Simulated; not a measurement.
# H_i (bond centre, by F) (0) in a 64-atom cell of YF3 (Pnma), part 2 of 3

One charge state (0) of a hydrogen interstitial in YF3 (Pnma), run in a cell of 64 host atoms with 1 H put in.

Plane-wave PAW DFT, r2SCAN, PBEsol and LDA; relaxation and single points of a defect supercell.

So far: The starting structure; Relaxation, r2SCAN.

### Step 2. Relaxation, r2SCAN (continued)

Level of this step: plane-wave PAW DFT, r2SCAN; relaxation of all atoms of a defect supercell.

Step by step:

```
step  energy less that of the first step (eV)  largest force component (eV/Å)
   1                                   0.0000                         28.2731
   2                                  -5.9985                         10.9135
   3                                  -8.5122                          2.4218
   4                                  -8.9719                          0.4641
   5                                  -9.1042                          0.6225
   6                                  -9.2582                          0.5681
   7                                  -9.4220                          0.5399
   8                                  -9.5894                          0.4652
   9                                  -9.7431                          0.3151
  10                                  -9.8829                          0.2417
  11                                  -9.9118                          0.0593
  12                                  -9.9129                          0.0448
  13                                  -9.9134                          0.0095
```

The atoms that moved most (Å, from the sites as typed, ahead of the random displacement, the mean shift of all atoms taken out):

```
atom      dx      dy      dz  length
 H65   1.300  -0.003  -0.779   1.516
 F56   0.147   0.000   0.121   0.191
 F51  -0.148   0.000   0.052   0.157
 Y37  -0.051   0.000   0.090   0.104
 F11   0.022  -0.048  -0.084   0.099
 F28   0.021   0.048  -0.084   0.098
 F47  -0.035   0.008   0.033   0.049
 F63  -0.035  -0.008   0.033   0.049
```

The largest force component ends at 0.0095 eV/Å, within the tolerance of 0.02 eV/Å. The energy fell by 9.91 eV, counted from the randomly displaced start.

Neighbours of H65 at the end:

```
atom  distance (Å)
 F11         1.895
 F28         1.898
 F51         1.950
 F56         2.006
 Y37         2.094
 F41         2.439
 F58         2.444
  Y2         2.541
```

### Step 3. Single point

This run also reports how far each state near the gap is spread, and the spin density at the nuclei.

Input file q0_M1.point/input.yaml:

```yaml
crystal:
  checkpoint: "../q0_M1.relax.run"
  host: checkpoint
basis:
  ecutwfc: 500
  xc_grid: 2
hamiltonian:
  xc: r2scan
kpoints:
  mp_grid: { grid: [1, 1, 1] }
magnetization:
  spin_polarized: true
  initial_magnetization: 1
  spin_locking: { lock_magnetization: hard }
scf:
  occupations: { method: fixed }
  max_iter: 60
output:
  forces: true
  eigenvalues: true
  charged_corrections:
    epsilon: [2.81, 2.74, 2.67]
    static_epsilon: [10.69, 10.35, 16.22]
    defect_position: [0.402248, 0.347752, 0.66232]
  eigenstates: { localisation: true }
  populations: true
  efg: {}
  band_densities: [{ bands: [v1, v1] }, { bands: [c1, c1] }]
  write_density: true
  write_potential: true
  volumetric_format: npy
checkpoint:
  read: "../q0_M1.relax.run"
  write: "../q0_M1.point.run"
  compress: false
  write_wavefunctions: false
  write_every: 100000
```

Started as:

```
> dft run input.yaml --threads 4 --pin off --max-ram 6594MiB --backend cpu --events-out ev --progress --plain --runs-dir out
```

Numbers of over 12 decimals in the logs are rounded to 6 here.

The log of the run:

```text
[...]
crystal.checkpoint: the structure is that of <dir>, a `relax` run, at its step 13: its result, under r2scan at a charge of 0 e; 65 atoms read, 0 with a starting moment; crystal.structure_sha256 for this input is
Y: output.efg is read without spin–orbit coupling, which moves field gradients at and beside such atoms by some per cent and up to a factor of two; PAW files take it under magnetization.noncollinear and magnetization.spin_orbit
[...]
Crystal: 65 atoms, lattice volume = 766.085 Å³
Basis set: ecut = 500 eV, 19437 PW (Γ), exchange–correlation on 144×144×128 points (8 copies of the dense FFT grid, shifted against one another)
Bands: 322, of which v1, the nominal top of the filled ones, is band 257 counted from 1 (256 counted from 0)
Symmetry: 1 space group operations
[...]
k-points: 1
[...]
Stability of the state it starts from, as read at its close in the collinear treatment: not read, because the mixer in use, unlike msr1, does not test its closes by its own steps (another_mixer); its run was given moments
Starting moments: Σ|m| = 1 μB on 65 of 65 sites; this step starts from the density that it was given
[...]
SCF iter   1: F=—  HF=-100784.745277 eV  |F-HF|=—  |Δ(HF+E_count)|=         —  Δρ=1.11e-6 (↑1.10e-6 ↓1.11e-6)  dr2=2.59e-8  dr2_τ=8.21e-10  dr2_m=6.99e-12  M=1.000 μB ∫|m|=1.069 μB  β_m=1.20  ethr=1.60e-11  ⟨swp⟩=3.5  Hψ=1581  notcnv=0
[...]
SCF iter   2: F=-100784.745277 eV  HF=-100784.745277 eV  |F-HF|=5.08e-9  |Δ(HF+E_count)|=   4.66e-9  Δρ=8.27e-7 (↑8.27e-7 ↓8.25e-7)  dr2=1.58e-8  dr2_τ=4.51e-10  dr2_m=1.57e-12  M=1.000 μB ∫|m|=1.069 μB  ethr=5.05e-12  ⟨swp⟩=6.0  Hψ=2887  notcnv=0
SCF 1 converged in 2 iterations: F = -100784.745277 eV  dr2 = 1.58e-8
[...]
this state was not tested for a lower state beside it, because the mixer in use, unlike msr1, does not test its closes by its own steps (another_mixer; see scf.mixing.algorithm and scf.lower_state_search)
SCF converged after 2 iterations
Magnetization: 1.0000 μB (257.0000 up, 256.0000 down)
Absolute magnetization: 1.0694 μB (∫|ρ↑−ρ↓|, with the PAW one-centre terms)
[...]
Per-site moments (μB) at R_I (Å): [(0.00243326, 0.916165), (-0.00081545, 0.939744), (1.2770013722769526e-5, 0.943091), [... 62 left out ...]
Free energy (F): -100784.745277 eV
[...]
Internal energy: -100784.745277 eV  (E = F + TS)
E sigma→0 (E₀):  -100784.745277 eV
Fermi energy:    7.613715 (↑ 7.613715, ↓ 4.986916) eV
[...]
--- Forces (eV/Å), atoms counted from 1 ---
  atom   1  Y      0.00117717    -0.00006811     0.00006086
  atom   2  Y      0.00108647    -0.00042553     0.00008787
  [... 8 atoms left out ...]
  atom  11  F      0.00008932    -0.00093748    -0.00074714
  [... 16 atoms left out ...]
  atom  28  F      0.00001928     0.00138595    -0.00041589
  [... 8 atoms left out ...]
  atom  37  Y     -0.00965812     0.00027028    -0.00257202
  [... 3 atoms left out ...]
  atom  41  F      0.00029671     0.00003711    -0.00014312
  [... 5 atoms left out ...]
  atom  47  F      0.00030437     0.00077020     0.00079188
  [... 3 atoms left out ...]
  atom  51  F      0.00108369     0.00039178     0.00092888
  [... 4 atoms left out ...]
  atom  56  F      0.00295340     0.00017516     0.00105414
  [... 1 atom left out ...]
  atom  58  F      0.00039084    -0.00008145    -0.00031307
  [... 4 atoms left out ...]
  atom  63  F      0.00036739    -0.00048967     0.00072207
  [... 1 atom left out ...]
  atom  65  H     -0.00172718     0.00028243    -0.00286042
  max |Σ_I F_I| component: 1.40e-2 eV/Å
--- PAW observables at the nuclei: V_zz in 10²¹ V/m², potentials from the cell's mean, atoms counted from 1 ---
  [... 20 lines on atoms farther from the defect left out ...]
  atom  11  F  V_zz =    -4.453514   η = 0.5725   by run symmetry: allowed
            electrostatic potential = -740.423932 V   contact ρ = 3120.053167 e/Å³   contact ρ_s (e/Å³): all electrons +0.601932, valence +0.739869
  [... 32 lines on atoms farther from the defect left out ...]
  atom  28  F  V_zz =    -4.468533   η = 0.5692   by run symmetry: allowed
[...]
atom  37  Y  V_zz =    +4.610121   η = 0.4033   by run symmetry: allowed
[...]
atom  41  F  V_zz =    -5.070936   η = 0.4209   by run symmetry: allowed
[...]
atom  47  F  V_zz =    -5.223096   η = 0.4982   by run symmetry: allowed
[...]
atom  51  F  V_zz =    -5.339165   η = 0.3840   by run symmetry: allowed
[...]
atom  56  F  V_zz =    -5.569649   η = 0.5641   by run symmetry: allowed
[...]
atom  58  F  V_zz =    -5.072147   η = 0.4214   by run symmetry: allowed
[...]
atom  63  F  V_zz =    -5.223775   η = 0.4985   by run symmetry: allowed
[...]
atom  65  H  V_zz =    +0.560886   η = 0.3082   by run symmetry: allowed
[...]
--- Band table (eV) ---
[...]
--- Löwdin populations: 65 sites ---
  site symbol       q [e]    m [muB]
     0      Y      9.5068     0.0066
     1      Y      9.4980     0.0014
  [... 8 atoms left out ...]
    10      F      7.4596     0.0460
  [... 16 atoms left out ...]
    27      F      7.4598     0.0455
  [... 8 atoms left out ...]
    36      Y      9.5749     0.1183
  [... 3 atoms left out ...]
    40      F      7.4705     0.0057
  [... 5 atoms left out ...]
    46      F      7.4618     0.0001
  [... 3 atoms left out ...]
    50      F      7.4879     0.0418
  [... 4 atoms left out ...]
    55      F      7.4911     0.0457
  [... 1 atom left out ...]
    57      F      7.4704     0.0056
  [... 4 atoms left out ...]
    62      F      7.4618     0.0001
  [... 1 atom left out ...]
    64      H      0.9316     0.6590
  spilling = 0.002523 (of n_electrons = 513.000000)
--- Band densities, each state counted as filled ---
  window                                       electrons  max residual (eV)  cut levels
  bands: [v1, v1]                    1.000000 + 1.000000             1.3e-4           0
  bands: [c1, c1]                    1.000000 + 1.000000             7.8e-5           0
```

Run time: 24 s. Hardware: 4 threads of Arm Neoverse V2, shared host; peak memory 2 GiB.

States next to the filling edge at the first k-point, on the run's own zero (eigenstates.tsv). The participation number counts the atoms that a state is spread over, of 65; bands count from 0.

```
spin  band  energy (eV)  occupation  participation  largest share on  share
down   250        4.853        1.00           23.9               F48   0.08
down   251        4.883        1.00           18.5               F24   0.14
down   252        4.891        1.00           37.6               F64   0.04
down   253        4.933        1.00           44.0               F51   0.05
down   254        4.979        1.00           28.3               F54   0.07
down   255        4.987        1.00           20.9               F56   0.15
down   256       11.244        0.00            3.2               H65   0.54
down   257       13.595        0.00           11.4                Y5   0.26
down   258       13.656        0.00           25.8                Y2   0.08
down   259       13.803        0.00           19.8               Y38   0.14
down   260       13.910        0.00           12.5                Y5   0.22
  up   251        4.872        1.00           19.1               F24   0.15
  up   252        4.882        1.00           34.7               F15   0.05
  up   253        4.925        1.00           44.7               F51   0.04
  up   254        4.970        1.00           25.4               F56   0.11
  up   255        4.974        1.00           29.5               F54   0.07
  up   256        7.614        1.00            3.3               H65   0.52
  up   257       13.584        0.00           10.8                Y5   0.27
  up   258       13.646        0.00           25.4                Y2   0.09
  up   259       13.795        0.00           20.1               Y38   0.14
  up   260       13.899        0.00           13.4                Y5   0.20
  up   261       13.948        0.00           13.2                Y2   0.24
```

Under r2SCAN at the zone centre alone, the highest filled state is spin up, spread over 3 of 65 atoms, and the lowest empty one, 3.63 eV above it, is spin down, spread over 3 of 65 atoms.

Löwdin populations of the atoms near the centre, and their excess over far atoms of the same element, which can also hold differences between inequivalent host sites (the log counts sites from 0):

```
atom  distance from the centre (Å)  electrons  excess
 F51                          1.17      7.488   0.014
 Y37                          1.21      9.575   0.080
 H65                          1.52      0.932       -
 F41                          2.25      7.470  -0.003
 F58                          2.26      7.470  -0.003
 F63                          2.34      7.462  -0.012
 F47                          2.35      7.462  -0.012
 F56                          2.89      7.491   0.017
```

The largest moments in the atoms' spheres: H65 0.58, F56 0.05, F11 0.05, F28 0.05, F51 0.05, Y37 0.03 μB.

Contact couplings A = (2/3) μ0 ge μB gN μN ρs / (2S h), for each element's most abundant magnetic isotope:

```
atom  isotope  distance from the centre (Å)  contact spin density (e/Å³)  A (MHz)
 H65       1H                          1.52                         2.17   1436.4
 F51      19F                          1.17                        0.691    430.7
 F56      19F                          2.89                        0.673    419.9
 F11      19F                          3.02                        0.602    375.3
 F28      19F                          3.03                        0.596    371.7
 Y37      89Y                          1.21                         1.39    -45.4
 F41      19F                          2.25                       0.0633     39.5
 F58      19F                          2.26                       0.0617     38.4
 F19      19F                          3.41                       0.0570     35.5
 F17      19F                          5.57                      0.00905      5.6
```

Spin density in the ac plane at fractional y = 0.348, through the centre, with atoms of Y and F within 0.45 Å of it.

Values in units of 1e-2 e/Å³, 13 rows by 16 columns, each cell a mean:
```
 0.0  0.0  0.0  0.0  0.0  0.0  0.2  0.2  0.0  0.0  0.0  0.0  0.0  0.0  0.0  0.0
 0.0  0.0  0.0  0.0  0.0  0.4  2.8  1.6  0.0  0.0  0.0  0.0  0.0  0.0  0.0  0.0
 0.0  0.0  0.0  0.0  0.0  0.1  0.9  0.9  0.5  0.0  0.0  0.0  0.0  0.0  0.0  0.0
 0.0  0.0  0.0  0.0  0.0  0.2  0.8  0.5  0.3  0.0  0.0  0.0  0.0  0.0  0.0  0.0
 0.0  0.0  0.0  0.0  0.0  0.0 -0.1  1.9  2.8  0.6  0.0  0.0  0.0  0.0  0.0  0.0
 0.0  0.0  0.0  0.0  0.0  2.4  2.3  1.6  3.4  0.7 -0.1  0.0  0.0  0.0  0.0  0.0
 0.0  0.0  0.0  0.0  0.0  0.6  0.5  0.2  0.5  0.3  0.7  0.0  0.0  0.0  0.0  0.0
 0.0  0.0  0.0  0.0  0.0  0.0 -0.1 -0.1 -0.1  0.4  1.5  0.9  0.1  0.0  0.0  0.0
 0.0  0.0  0.0  0.0  0.0  0.0  0.0  0.0  0.0  0.0  0.4  0.4  0.1  0.0  0.1  0.0
 0.0  0.0  0.0  0.0  0.0  0.0  0.0  0.0  0.0  0.0  0.0  0.0  0.0  0.0  0.0  0.0
 0.0  0.0  0.0  0.0  0.0  0.0  0.0  0.0  0.0  0.0  0.0  0.0  0.0  0.0  0.0  0.0
 0.0  0.0  0.0  0.0  0.0  0.0  0.0  0.0  0.0  0.0  0.0  0.0  0.0  0.0  0.0  0.0
 0.0  0.0  0.0  0.0  0.0  0.2  0.3  0.0  0.0  0.0  0.0  0.0  0.0  0.0  0.0  0.0
```
Columns run along a (9.4 Å), rows up along c (8.8 Å). Atoms in or near the plane, at fractional coordinates: Y at (0.44, 0.28), F at (0.89, 0.30), F at (0.36, 0.05), F at (0.64, 0.43), F at (0.05, 0.06), F at (0.20, 0.31), Y at (0.44, 0.79), F at (0.89, 0.80), F at (0.63, 0.94), F at (0.05, 0.56), F at (0.20, 0.81).

Electrostatic potential energy in the ac plane at fractional y = 0.348, through the centre, with atoms of Y and F within 0.45 Å of it. With pseudopotentials it is smooth inside the atoms' cores, unlike the true potential.

Ten even steps from '0' (-36 eV) to '9' (14 eV), each cell a mean:
```
99999999988999952378767899
99999999988788952388888899
99997689875347886799998899
99982038740004799999984259
99971027730002689999971028
99985368730002789999982148
98999999862125899999998789
99999999987678899999999999
87899999988889999998888899
52489999757999999988666889
41389999525999999987545789
75699999757999999887545789
99999999999999973478767899
99999999998888962278888899
99998689876567885589998899
99983138852014799999984259
99971017730002689999971028
99985258730002689999982138
98999999851014799999998789
99999999876557899999999999
87899999988888999998888899
52489999745899999988666889
41389999512899999987545789
75799999734899997887545789
```
Columns run along a (9.4 Å; values clipped at the 3rd and 97th percentile), rows up along c (8.8 Å). Atoms in or near the plane, at fractional coordinates: Y at (0.44, 0.28), F at (0.89, 0.30), F at (0.36, 0.05), F at (0.64, 0.43), F at (0.05, 0.06), F at (0.20, 0.31), Y at (0.44, 0.79), F at (0.89, 0.80), F at (0.63, 0.94), F at (0.05, 0.56), F at (0.20, 0.81).

Valence density in the ac plane at fractional y = 0.348, through the centre, with atoms of Y and F within 0.45 Å of it. It is the smooth field of the valence electrons, not physical close to the nuclei.

Ten steps, logarithmic in the rise over the least value, from '_' (0.04 × 1e0 e/Å³) to '@' (9.96 × 1e0 e/Å³), each cell a mean:
```
::--::..______..--====::....--**%%##==::::--::..__..
______..::::::....::::::....--**%%##==::....::....__
____..--++**++::..::==++==--::==**++--....::====--..
____..++%%@@##==::==**##**++::::::::..__..==##%%**--
..__::++%%@@%%++--++######++--....______::++@@@@%%==
..__..==**##**--::++######++::....______..++%%%%##==
..__....----::....--++**++--::::::..______::==++==::
..::::....______..::----::....::::::______..::::....
==++==::______..------::............____..........::
**%%##==..____--++**++--..____________..::----....--
##%%##==..__..--**##**--..____........::======::..--
++**++--..____--++**++--..__..::====--::======::..::
::--::..______..------..____::++####==::::--::..__..
______....::................--**%%##++::....::....__
______::++**++::....--==--::::++****==....::====--..
..__..==##@@##==::--++****==::::----::__..==##%%**--
..__::++%%@@%%++--++######++--......____..++@@@@%%==
..__..==**%%**==::++######**--....______..++%%%%##==
..__..::--==--....--******==::::::..______::==++==::
..::::......____..::--==--::..::::..______..::::....
==++==::______..::====::..____......____..........::
**%%##==..____::++##**==..______..____..::----....--
##%%##==..____--**%%##++::____..::::..::======::..--
++**++--..____--++####==..__..==++==--::======::..::
```
Columns run along a (9.4 Å), rows up along c (8.8 Å). Atoms in or near the plane, at fractional coordinates: Y at (0.44, 0.28), F at (0.89, 0.30), F at (0.36, 0.05), F at (0.64, 0.43), F at (0.05, 0.06), F at (0.20, 0.31), Y at (0.44, 0.79), F at (0.89, 0.80), F at (0.63, 0.94), F at (0.05, 0.56), F at (0.20, 0.81).

### Step 4. Single point on the relaxed structure, PBEsol

PBEsol on the same structure is run to see how far the result rests on the functional, though not on the errors that semilocal functionals share. This run also reports how far each state near the gap is spread, and the spin density at the nuclei.

Input file q0_M1.pbesol/input.yaml:

```yaml
crystal:
  checkpoint: "../q0_M1.relax.run"
  host: checkpoint
basis:
  ecutwfc: 420
  xc_grid: 2
hamiltonian:
  xc: pbesol
kpoints:
  mp_grid: { grid: [1, 1, 1] }
magnetization:
  spin_polarized: true
  initial_magnetization: 1
  spin_locking: { lock_magnetization: hard }
scf:
  occupations: { method: fermi_dirac, width: 0.01 }
  max_iter: 60
output:
  forces: true
  eigenvalues: true
  charged_corrections:
    epsilon: [2.81, 2.74, 2.67]
    static_epsilon: [10.69, 10.35, 16.22]
    defect_position: [0.402248, 0.347752, 0.66232]
  eigenstates: { localisation: true }
  populations: true
  efg: {}
checkpoint:
  write: "../q0_M1.pbesol.run"
  compress: false
  write_wavefunctions: false
  write_every: 100000
```

The log of the run:

```text
[...]
Crystal: 65 atoms, lattice volume = 766.085 Å³
Basis set: ecut = 420 eV, 15003 PW (Γ), exchange–correlation on 128×128×120 points (8 copies of the dense FFT grid, shifted against one another)
Bands: 322, of which v1, the nominal top of the filled ones, is band 257 counted from 1 (256 counted from 0)
Symmetry: 1 space group operations
[...]
k-points: 1
[...]
Starting moments: Σ|m| = 1 μB on 1 of 65 sites
[...]
SCF iter   1: F=—  HF=-99310.015500 eV  |F-HF|=—  |Δ(HF+E_count)|=         —  Δρ=5.38e-2 (↑5.30e-2 ↓5.38e-2)  dr2=8.01e1  dr2_m=5.84e-2  M=1.000 μB ∫|m|=1.012 μB  β_m=0.30  ethr=3.10e-3  ⟨swp⟩=6.5  Hψ=2157  notcnv=0  defer=74
[...]
atom  63  F  V_zz =    -5.464240   η = 0.5281   by run symmetry: allowed
[...]
atom  65  H  V_zz =    +0.538173   η = 0.3020   by run symmetry: allowed
[...]
--- Band table (eV) ---
[...]
--- Löwdin populations: 65 sites ---
  site symbol       q [e]    m [muB]
     0      Y      9.6211     0.0082
     1      Y      9.6138     0.0045
[...]
10      F      7.4168     0.0518
[...]
27      F      7.4169     0.0513
[...]
36      Y      9.7001     0.1332
[...]
40      F      7.4296     0.0063
  [... 5 atoms left out ...]
    46      F      7.4215     0.0001
  [... 3 atoms left out ...]
    50      F      7.4456     0.0467
  [... 4 atoms left out ...]
    55      F      7.4487     0.0508
  [... 1 atom left out ...]
    57      F      7.4295     0.0062
  [... 4 atoms left out ...]
    62      F      7.4216     0.0001
  [... 1 atom left out ...]
    64      H      0.9304     0.6058
  spilling = 0.002711 (of n_electrons = 513.000000)
[key lines of the parts left out:]
SCF converged after 11 iterations
Magnetization: 1.0000 μB (257.0000 up, 256.0000 down)
Free energy (F): -99286.637635 eV
Fermi energy:    9.401536 (↑ 10.723127, ↓ 7.998739) eV
```

Run time: 23 s. Hardware: 4 threads; peak memory 1.6 GiB; 87 s of CPU time.

Under PBEsol at the zone centre alone the largest force component on this structure is 0.07 eV/Å.

Under PBEsol at the zone centre alone, the highest filled state is spin up, spread over 3 of 65 atoms, and the lowest empty one, 2.28 eV above it, is spin down, spread over 3 of 65 atoms.

The largest moments in the atoms' spheres: H65 0.53, F56 0.05, F11 0.05, F28 0.05, F51 0.05, Y37 0.03 μB.

(Part 2 of 3 ends here.)

[Logs are printed without paths, hosts, clocks, repeated set-up lines and the standing remarks that a program may print on its own settings, such as how far it seeks lower states.]

[Hosts, paths, dates, database ids (printed as entryN), source tags and the programs' standing remarks are cut or masked in the printed files.]

[A defect's name tells the site on which it was built; relaxed atoms can leave that site.]

[For some hosts the program warned that the k-mesh of the response run may be too coarse for force constants and the static dielectric constant; such warnings are not shown here.]
